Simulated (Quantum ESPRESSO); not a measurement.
# MgSe (F-43m): the Mg K absorption edge, part 2 of 3

Aim: the near-edge shape at the Mg K edge of MgSe (F-43m), and what the core hole does to it.

Quantum ESPRESSO 7.5; X-ray absorption near-edge structure, plane-wave PAW PBEsol, one-electron final states by a Lanczos continued fraction.

So far. Step 2 (Ground state of the crystal): The mesh shows a gap of 2.52 eV, so the hole is first treated in a charged cell, without the excited electron. Step 3 (Spectrum without a core hole, Mg atom 2): Main maxima below 24 eV (height): 4.9 eV (1.62), 8.0 eV (1.33), 11.8 eV (1.89), 15.7 eV (1.28), 18.6 eV (1.38) and 19.3 eV (1.27). A K edge sees empty p states on the absorber.

## (6) The atom with a core hole

Level of this step: all-electron atom with a core hole and its PAW potential, PBEsol, scalar-relativistic (Quantum ESPRESSO).

The final state has one core electron fewer, so a PAW data set is made for an atom with that hole.

File Mg.pbesol-nx-kjpaw-1sch.ld1.in:

```
&input
   title='Mg', zed=12., rel=1, iswitch=3, dft='PBESOL',
   config='1s1 2s2 2p6 3s2 3p1 3d-1'
/
&inputp
   file_pseudopw='Mg.pbesol-nx-kjpaw-1sch.UPF', author='',
   lpaw=.true.,
   pseudotype=3,
   lloc=-1,
   rcloc=2.0,
   which_augfun='PSQ',
   rmatch_augfun_nc=.true.,
   nlcc=.true.,
   new_core_ps=.true.,
   rcore=1.6,
   tm=.true.,
   zval=3,
   lgipaw_reconstruction=.true., use_paw_as_gipaw=.true.
/
6
3S  1  0  2.00  0.00  1.80  2.10  0.0
3S  1  0  0.00  4.00  1.80  2.10  0.0
3P  2  1  1.00  0.00  1.80  2.10  0.0
3P  2  1  0.00  3.00  1.80  2.10  0.0
3D  3  2  0.00  0.10  1.80  2.10  0.0
3D  3  2  0.00  1.00  1.80  2.10  0.0
```

Started as:

```
$ ld1.x < Mg.pbesol-nx-kjpaw-1sch.ld1.in > Mg.pbesol-nx-kjpaw-1sch.ld1.out
```

What it wrote:

```text
     [... banner and references ...]
PAW data will be used for GIPAW calculation
     --------------------------- All-electron run ----------------------------

     Mg
     scalar relativistic calculation

     atomic number is 12.00
     dft =PBESOL   lsd =0 sic =0 latt =0  beta=0.20 tr2=1.0E-14
     Exchange-correlation= PBESOL
                           (   1   4  10   8   0   0   0)
     mesh =1129 r(mesh) = 100.99726 a.u. xmin = -7.00 dx = 0.01250
     1 Ry =  13.60569312 eV, c = 137.03599908

     n l     nl                  e(Ry)          e(Ha)          e(eV)
     1 0     1S 1( 1.00)      -100.9819       -50.4909     -1373.9285
     2 0     2S 1( 2.00)        -7.4808        -3.7404      -101.7819
     2 1     2P 1( 6.00)        -5.1776        -2.5888       -70.4455
[...]
final scf error:  9.4E-15 reached in  24 iterations

     Etot =    -303.151087 Ry,    -151.575543 Ha,   -4124.580657 eV

     Ekin =     303.116025 Ry,     151.558013 Ha,    4124.103622 eV
     Encl =    -743.042912 Ry,    -371.521456 Ha,  -10109.613838 eV
     Eh   =     162.742154 Ry,      81.371077 Ha,    2214.219802 eV
     Exc  =     -25.966354 Ry,     -12.983177 Ha,    -353.290243 eV

     normalization and overlap integrals

     s(1S/1S) =  1.000000  <r> =   0.1276  <r2> =    0.0219  r(max) =   0.0833
     s(1S/2S) = -0.000597
     s(1S/3S) = -0.000152
     s(2S/2S) =  1.000000  <r> =   0.6499  <r2> =    0.5062  r(max) =   0.5169
     s(2S/3S) = -0.000077
     s(2P/2P) =  1.000000  <r> =   0.6052  <r2> =    0.4648  r(max) =   0.4339
     s(2P/3P) = -0.000050
     s(3S/3S) =  1.000000  <r> =   2.6102  <r2> =    7.9463  r(max) =   2.1492
     s(3P/3P) =  1.000000  <r> =   3.3915  <r2> =   13.8304  r(max) =   2.6250

[...]
final scf error:  9.4E-15 reached in  24 iterations

     Etot =    -303.151087 Ry,    -151.575543 Ha,   -4124.580657 eV

     Ekin =     303.116025 Ry,     151.558013 Ha,    4124.103622 eV
     Encl =    -743.042912 Ry,    -371.521456 Ha,  -10109.613838 eV
     Eh   =     162.742154 Ry,      81.371077 Ha,    2214.219802 eV
     Exc  =     -25.966354 Ry,     -12.983177 Ha,    -353.290243 eV

     normalization and overlap integrals

     s(1S/1S) =  1.000000  <r> =   0.1276  <r2> =    0.0219  r(max) =   0.0833
     s(1S/2S) = -0.000597
     s(1S/3S) = -0.000152
     s(2S/2S) =  1.000000  <r> =   0.6499  <r2> =    0.5062  r(max) =   0.5169
     s(2S/3S) = -0.000077
     s(2P/2P) =  1.000000  <r> =   0.6052  <r2> =    0.4648  r(max) =   0.4339
     s(2P/3P) = -0.000050
     s(3S/3S) =  1.000000  <r> =   2.6102  <r2> =    7.9463  r(max) =   2.1492
     s(3P/3P) =  1.000000  <r> =   3.3915  <r2> =   13.8304  r(max) =   2.6250

     ------------------------ End of All-electron run ------------------------

     ---------------------- Testing the pseudopotential ----------------------

     Mg
     scalar relativistic calculation

     atomic number is 12.00   valence charge is  3.00
     dft = SLA  PW   PSX  PSC   lsd =0 sic =0 latt =0  beta=0.20 tr2=1.0E-14
     mesh =1129 r(mesh) = 100.99726 xmin = -7.00 dx = 0.01250

     n l     nl             e AE (Ry)        e PS (Ry)    De AE-PS (Ry)
     1 0     3S   1( 2.00)       -0.54585       -0.54585        0.00000
     2 1     3P   1( 1.00)       -0.20620       -0.20620        0.00000

     eps = 1.8E-16  iter =  3

     Etot =    -303.151087 Ry,    -151.575543 Ha,   -4124.580657 eV
     Etotps =   -28.297174 Ry,     -14.148587 Ha,    -385.002669 eV

     Ekin =       5.454028 Ry,       2.727014 Ha,      74.205837 eV
     Encl =     -10.640817 Ry,      -5.320408 Ha,    -144.775686 eV
     Ehrt =       2.855967 Ry,       1.427984 Ha,      38.857413 eV
     Ecxc =     -25.966353 Ry,     -12.983177 Ha,    -353.290233 eV
     (Ecc =      -1.913541 Ry,      -0.956770 Ha,     -26.035046 eV)

     ---------------------- End of pseudopotential test ----------------------
```

Elapsed: 0.98 s, on 1 MPI rank of Intel Xeon Platinum 8488C (Sapphire Rapids), shared host; peak memory 0.12 GiB.

Removing the core electron and adding it to the valence shell costs the free atom 1313.4 eV.

## (7) Supercell with FCH, Mg atom 2

The holes are 5.9 Å apart. The excited electron is left out and a uniform background balances the charge.

File scf.in:

```
&control
   calculation='scf', prefix='x', pseudo_dir='../pp', outdir='tmp', tprnfor=.true.
/
&system
   ibrav=0, nat=8, ntyp=3, nbnd=20
   ecutwfc=40, ecutrho=220
   occupations='fixed'
   tot_charge=1
/
&electrons
   conv_thr=8.0e-08, electron_maxstep=120
   mixing_beta=0.5
/
ATOMIC_SPECIES
Se 1.0 Se.pbesol-n-kjpaw.UPF
Mg0 1.0 Mg.pbesol-nx-kjpaw-1sch.UPF
Mg 1.0 Mg.pbesol-nx-kjpaw.UPF
CELL_PARAMETERS angstrom
  0.00000000 0.00000000 5.93785539
  5.93785539 0.00000000 0.00000000
  0.00000000 5.93785539 0.00000000
ATOMIC_POSITIONS crystal
Se   0.75000000 0.75000000 0.75000000
Se   0.75000000 0.25000000 0.25000000
Se   0.25000000 0.25000000 0.75000000
Se   0.25000000 0.75000000 0.25000000
Mg0  0.00000000 0.00000000 0.00000000
Mg   0.00000000 0.50000000 0.50000000
Mg   0.50000000 0.50000000 0.00000000
Mg   0.50000000 0.00000000 0.50000000
K_POINTS automatic
3 3 3 0 0 0
```

Started as:

```
$ OMP_NUM_THREADS=1 mpirun --oversubscribe --bind-to none -np 4 pw.x -nk 4 -in scf.in > scf.out
```

What it wrote:

```text
     [... banner and references ...]
[banner, memory and clock lines left out]
using ibrav=0 with symmetry is DISCOURAGED, use correct ibrav instead

     G-vector sticks info

     bravais-lattice index     =            0
     lattice parameter (alat)  =      11.2209  a.u.
     unit-cell volume          =    1412.8155 (a.u.)^3
     number of atoms/cell      =            8
     number of atomic types    =            3
     number of electrons       =        32.00
     number of Kohn-Sham states=           20
     kinetic-energy cutoff     =      40.0000  Ry
     charge density cutoff     =     220.0000  Ry
     scf convergence threshold =      8.0E-08
     mixing beta               =       0.5000
     number of iterations used =            8  plain     mixing
     Exchange-correlation= SLA  PW   PSX  PSC
                           (   1   4  10   8   0   0   0)

     celldm(1)=  11.220920  celldm(2)=   0.000000  celldm(3)=   0.000000
     celldm(4)=   0.000000  celldm(5)=   0.000000  celldm(6)=   0.000000

     crystal axes: (cart. coord. in units of alat)
               a(1) = (   0.000000   0.000000   1.000000 )
               a(2) = (   1.000000   0.000000   0.000000 )
               a(3) = (   0.000000   1.000000   0.000000 )

     reciprocal axes: (cart. coord. in units 2 pi/alat)
               b(1) = (  0.000000  0.000000  1.000000 )
               b(2) = (  1.000000  0.000000  0.000000 )
               b(3) = (  0.000000  1.000000  0.000000 )

     PseudoPot. #1 for Se:     Pseudo is Projector augmented-wave + core cor, Zval =  6.0

     PseudoPot. #2 for Mg:     Pseudo is Projector augmented-wave + core cor, Zval =  3.0

[...]
total energy              =    -871.58104689 Ry
[...]
iteration #  7     ecut=    40.00 Ry     beta= 0.50
     Davidson diagonalization with overlap
     ethr =  3.06E-08,  avg # of iterations =  2.0

     total energy              =    -871.58104946 Ry
     estimated scf accuracy    <       0.00000287 Ry

     iteration #  8     ecut=    40.00 Ry     beta= 0.50
     Davidson diagonalization with overlap
     ethr =  8.98E-09,  avg # of iterations =  2.0

     End of self-consistent calculation

          k = 0.0000 0.0000 0.0000 (  6031 PWs)   bands (ev):

    -9.5029  -8.7287  -8.7287  -8.7287  -1.7937  -0.5938  -0.5938   0.6822
     0.6822   0.6822   1.2235   1.2235   1.2235   2.1943   2.1943   2.1943
     4.2425   5.4306   5.4307   5.4307

     [... bands of 3 further k-points ...]

     highest occupied, lowest unoccupied level (ev):     2.1943    4.2425

!    total energy              =    -871.58105012 Ry
     total all-electron energy =    -20931.383455 Ry
     estimated scf accuracy    <       0.00000005 Ry

     The total energy is the sum of the following terms:
     one-electron contribution =       2.25113515 Ry
     hartree contribution      =      13.10801592 Ry
     xc contribution           =     -41.09945886 Ry
     ewald contribution        =     -74.98170635 Ry
     one-center paw contrib.   =    -770.85903598 Ry

     convergence has been achieved in   8 iterations

     Forces acting on atoms (cartesian axes, Ry/au):

     atom    1 type  1   force =     0.02292210    0.02292210    0.02292210
     atom    2 type  1   force =    -0.02292210   -0.02292210    0.02292210
     atom    3 type  1   force =    -0.02292210    0.02292210   -0.02292210
[...]
atom    7 type  3   force =     0.00000000    0.00000000    0.00000000
     atom    8 type  3   force =     0.00000000    0.00000000    0.00000000

     Total force =     0.079404     Total SCF correction =     0.000426

     XML data file, charge density, pseudopotentials, collected wavefunctions
```

Wall time 9.7 s (4 MPI ranks); peak memory 0.17 GiB; 38 s of CPU time.

Energy with the hole: -284785.980 eV, cores included.

## (8) Spectrum with FCH, Mg atom 2

The Lanczos recursion gives the spectrum without computing empty bands; each polarisation needs a run of its own on the full k mesh. xe0 is set between filled and empty states, and states below it are cut. The file of filecore holds the core orbital, taken from the hole-free data set.

File xspectra.in:

```
&input_xspectra
   calculation='xanes_dipole', edge='K'
   prefix='x', outdir='tmp', xiabs=2, xe0=3.2184
   xonly_plot=.false., x_save_file='xanes.sav'
   xniter=3000, xcheck_conv=20, xerror=0.005
   xcoordcrys=.false., xepsilon(1)=1, xepsilon(2)=0, xepsilon(3)=0
/
&plot
   xnepoint=413, xemin=-10, xemax=45, terminator=.true., cut_occ_states=.true.
   xgamma=0.4
/
&pseudos
   filecore='../Mg.wfc'
/
&cut_occ
   cut_desmooth=0.1, cut_stepl=0.05, cut_stepu=0.05, cut_ierror=1e-5
/
4 4 4 0 0 0
```

Started as:

```
$ OMP_NUM_THREADS=1 mpirun --oversubscribe --bind-to none -np 4 xspectra.x -nk 4 -in xspectra.in > xspectra.out
```

What it wrote:

```text
     [... banner and references ...]
Reading input_file

     calculation: xanes_dipole

     xepsilon  [cartesian coordinates]:   1.000000   0.000000   0.000000

     xonly_plot: FALSE
        => complete calculation: Lanczos + spectrum plot

     filecore (core-wavefunction file): ../Mg.wfc

     main plot parameters:
        cut_occ_states: TRUE
        gamma_mode:  constant
        -> using xgamma [eV]:  0.40
        xemin [eV]: -10.00
        xemax [eV]:  45.00
        xnepoint:  413
        xe0 [eV]:   3.218400 (energy zero read in input file)

     WARNING: variable ef_r is obsolete

                      Reading SCF save directory: x.save

     tmp/x.save/

     Exchange-correlation= PBESOL
                           (   1   4  10   8   0   0   0)

     G-vector sticks info

                           Getting the Fermi energy

     From SCF save directory:
        ehomo [eV]:    2.1943 (highest occupied level)
        elumo [eV]:    4.2425 (lowest occupied level)
        ef    [eV]:    2.1943

     -> ef (in eV) will be written in x_save_file

                           Energy zero of the spectrum

     -> ef will NOT be used as energy zero of the spectrum
       (because xe0 read in input file)

     G-vector sticks info

     bravais-lattice index     =            0
     lattice parameter (alat)  =      11.2209  a.u.
     unit-cell volume          =    1412.8155 (a.u.)^3
     number of atoms/cell      =            8
     number of atomic types    =            3
     number of electrons       =        32.00
     number of Kohn-Sham states=           20
     kinetic-energy cutoff     =      40.0000  Ry
     charge density cutoff     =     220.0000  Ry
     Exchange-correlation= PBESOL
                           (   1   4  10   8   0   0   0)

     celldm(1)=  11.220920  celldm(2)=   0.000000  celldm(3)=   0.000000
     celldm(4)=   0.000000  celldm(5)=   0.000000  celldm(6)=   0.000000

     crystal axes: (cart. coord. in units of alat)
               a(1) = (   0.000000   0.000000   1.000000 )
               a(2) = (   1.000000   0.000000   0.000000 )
               a(3) = (   0.000000   1.000000   0.000000 )

     reciprocal axes: (cart. coord. in units 2 pi/alat)
               b(1) = (  0.000000  0.000000  1.000000 )
               b(2) = (  1.000000  0.000000  0.000000 )
               b(3) = (  0.000000  1.000000  0.000000 )

     PseudoPot. #1 for Se:     Pseudo is Projector augmented-wave + core cor, Zval =  6.0

     PseudoPot. #2 for Mg:     Pseudo is Projector augmented-wave + core cor, Zval =  3.0

     PseudoPot. #3 for Mg:     Pseudo is Projector augmented-wave + core cor, Zval =  2.0

     atomic species   valence    mass     pseudopotential
     Se                6.00     1.00000     Se( 1.00)
     Mg0               3.00     1.00000     Mg( 1.00)
     Mg                2.00     1.00000     Mg( 1.00)

     24 Sym. Ops. (no inversion) found

   Cartesian axes

     site n.     atom                  positions (alat units)
         1        Se     tau(   1) = (   0.7500000   0.7500000   0.7500000  )
         2        Se     tau(   2) = (   0.2500000   0.2500000   0.7500000  )
         3        Se     tau(   3) = (   0.2500000   0.7500000   0.2500000  )
         4        Se     tau(   4) = (   0.7500000   0.2500000   0.2500000  )
         5        Mg0    tau(   5) = (   0.0000000   0.0000000   0.0000000  )
         6        Mg     tau(   6) = (   0.5000000   0.5000000   0.0000000  )
         7        Mg     tau(   7) = (   0.5000000   0.0000000   0.5000000  )
         8        Mg     tau(   8) = (   0.0000000   0.5000000   0.5000000  )

     number of k points=    64
                       cart. coord. in units 2pi/alat
        k(    1) = (   0.0000000   0.0000000   0.0000000), wk =   0.0312500
        k(    2) = (   0.0000000   0.2500000   0.0000000), wk =   0.0312500
        k(    3) = (   0.0000000   0.5000000   0.0000000), wk =   0.0312500
        k(    4) = (   0.0000000   0.7500000   0.0000000), wk =   0.0312500
        k(    5) = (   0.2500000   0.0000000   0.0000000), wk =   0.0312500
[...]
k(   62) = (   0.7500000   0.2500000   0.7500000), wk =   0.0312500
        k(   63) = (   0.7500000   0.5000000   0.7500000), wk =   0.0312500
        k(   64) = (   0.7500000   0.7500000   0.7500000), wk =   0.0312500

     Dense  grid:    78013 G-vectors     FFT dimensions: (  54,  54,  54)

     Smooth grid:    48489 G-vectors     FFT dimensions: (  45,  45,  45)

     The potential is recalculated from file :
     tmp/x.save/charge-density

     Starting wfcs are   32 atomic wfcs
     Checking if some PAW data can be deallocated...

               Reading core wavefunction file for the absorbing atom

     ../Mg.wfc successfully read

                              Attributing the PAW radii
                     for the absorbing atom [units: Bohr radius]

        PAW proj 1: r_paw(l= 0)= 3.15  (1.5*r_cut)
        PAW proj 2: r_paw(l= 0)= 3.15  (1.5*r_cut)
        PAW proj 3: r_paw(l= 1)= 3.15  (1.5*r_cut)
        PAW proj 4: r_paw(l= 1)= 3.15  (1.5*r_cut)
        PAW proj 5: r_paw(l= 2)= 3.15  (1.5*r_cut)
        PAW proj 6: r_paw(l= 2)= 3.15  (1.5*r_cut)

        NB: The calculation will not necessary use all these r_paw values.
            - For a edge in the electric-dipole approximation,
              only the r_paw(l=1) values are used.
            - For a K edge in the electric-quadrupole approximation,
              only the r_paw(l=2) values are used.

            - For a L2 or L3 edge in the electric-quadrupole approximation,

              all projectors (s, p and d) are used.

                          Starting XANES calculation
                     in the electric dipole approximation

     Method of calculation based on the Lanczos recursion algorithm
        - STEP 1: Construction of a kpoint-dependent Lanczos basis,
          in which the Hamiltonian is tridiagonal (each 'iter'
          corresponds to the calculation of one more Lanczos vector)
        - STEP 2: Calculation of the cross-section as a continued fraction
          averaged over the k-points.

     ... Begin STEP 1 ...

        Radial transition matrix element(s) used in the calculation of the
        initial vector of the Lanczos basis (|tilde{phi}_abs> normalized)
        | For PAW proj. (l=1) #1: radial matrix element =   0.027697549
        | For PAW proj. (l=1) #2: radial matrix element =   0.044963767

NB: the    16 k-point are not all listed below because npool=  4
        |-------------------------------------------------------------
        ! k-point #     1:  ( 0.0000,  0.0000,  0.0000),  0.0312,   1
        |-------------------------------------------------------------
 okvan= T
        |   Norm of the initial Lanczos vector: 0.28774506E-01
        |   Estimated error at iter     20:   1.00558367
        |   Estimated error at iter     40:   0.48584841
        |   Estimated error at iter     60:   0.43621937
        |   Estimated error at iter     80:   0.12105587
        |   Estimated error at iter    100:   0.16136556
[...]
!   => CONVERGED at iter    200 with error=  0.00240906
        |-------------------------------------------------------------
        ! k-point #     2:  ( 0.0000,  0.2500,  0.0000),  0.0312,   1
        |-------------------------------------------------------------
 okvan= T
        |   Norm of the initial Lanczos vector: 0.28774662E-01
[...]
!   => CONVERGED at iter    380 with error=  0.00269569
        |-------------------------------------------------------------
     [... 13 further k-points ...]
        ! k-point #    16:  ( 0.7500,  0.7500,  0.0000),  0.0312,   1
        |-------------------------------------------------------------
 okvan= T
        |   Norm of the initial Lanczos vector: 0.28774392E-01
[...]
|   Estimated error at iter    420:   0.00715883
        |   Estimated error at iter    440:   0.00595917
        |   Estimated error at iter    460:   0.00643926
        !   => CONVERGED at iter    480 with error=  0.00472091

     Results of STEP 1 successfully written in x_save_file
     x_save_file name:
     ->  xanes.sav
     x_save_file version:  2

     ... End STEP 1 ...

     ... Begin STEP 2 ...

     The spectrum is calculated using the following parameters:
        xe0 [eV]:    3.2184
        the occupied states are elimintate from the spectrum
        xemin [eV]: -10.00
        xemax [eV]:  45.00
        xnepoint:  413
        constant broadening parameter [eV]:    0.400
        Core level energy [eV]:  -1303.
         (from electron binding energy of neutral atoms in X-ray data booklet)

     Cross-section successfully written in xanes.dat

     ... End STEP 2 ...

                                END JOB XSpectra
```

Wall time 29 s (4 MPI ranks); peak memory 0.14 GiB; 1.9 min of CPU time.

The Mg K spectrum, Mg atom 2, full core hole (charged cell) (energy from the lowest empty level; intensity scaled to a mean of 1 over the first 20 eV; the points at xe0, where the cut of filled states can leave a spike, are interpolated):

```tsv
E (eV)	intensity
-2.0	0.04
-1.4	0.06
-0.8	0.07
-0.2	0.10
0.4	0.16
1.0	0.36
1.6	0.63
2.2	1.21
2.8	1.38
3.4	1.39
4.0	1.81
4.6	2.20
5.2	1.50
5.8	0.92
6.4	0.87
7.0	1.06
7.6	0.94
8.2	1.00
8.8	0.83
9.4	0.89
10.0	0.86
10.6	0.99
11.2	1.22
11.8	0.92
12.4	1.20
13.0	1.04
13.6	0.72
14.2	0.68
14.8	0.75
15.4	0.95
16.0	0.97
16.6	1.03
17.2	0.97
17.8	0.84
18.4	0.78
19.0	1.11
19.6	0.99
20.2	0.85
20.8	0.71
21.4	0.69
22.0	0.93
22.6	0.97
23.2	1.01
23.8	0.86
24.4	0.64
25.0	0.69
25.6	0.80
26.2	0.77
26.8	0.78
27.4	0.76
28.0	0.97
28.6	0.89
29.2	0.93
29.8	0.98
30.4	1.04
31.0	0.97
31.6	0.81
```

Main maxima below 24 eV (height): 4.7 eV (2.34), 7.1 eV (1.06), 11.1 eV (1.25), 12.6 eV (1.26), 19.0 eV (1.11) and 22.2 eV (1.07). 

The hole costs E(hole) − E(ground) = 1307.67 eV, and the lowest empty level of the hole cell lies at 4.24 eV, which puts the zero at 1311.92 eV. One term is added: -12.99 eV, since the hole is spin-paired here and a spin-polarised one costs that much less in the free atom (computed apart). The photon energy is then 1298.93 eV. The tabulated edge of the element is 1303 eV. The functional and the charged cell's background leave an error in such absolute values: in the free atom PBEsol prices this hole 3.2 eV below PBE (computed apart), and PBE is itself good to a few eV.

(Continued in part 3 of 3.)

[Banner, clock and machine lines of the logs are left out without a mark of their own.]

[Logs are printed without paths, hosts, clocks, repeated set-up lines and the standing remarks that a program may print on its own settings, such as how far it seeks lower states.]

[Hosts, paths, dates, database ids (printed as entryN), source tags and the programs' standing remarks are cut or masked in the printed files.]

[Lists of maxima count a maximum above −3 eV only where it reaches 4 % of the highest in the window and stands out from its surroundings by 2 % of it (1.5 % where it reaches 55 %); shoulders and weaker maxima are passed over, and of the rest the first, up to two pre-edge ones and the few strongest are named.]
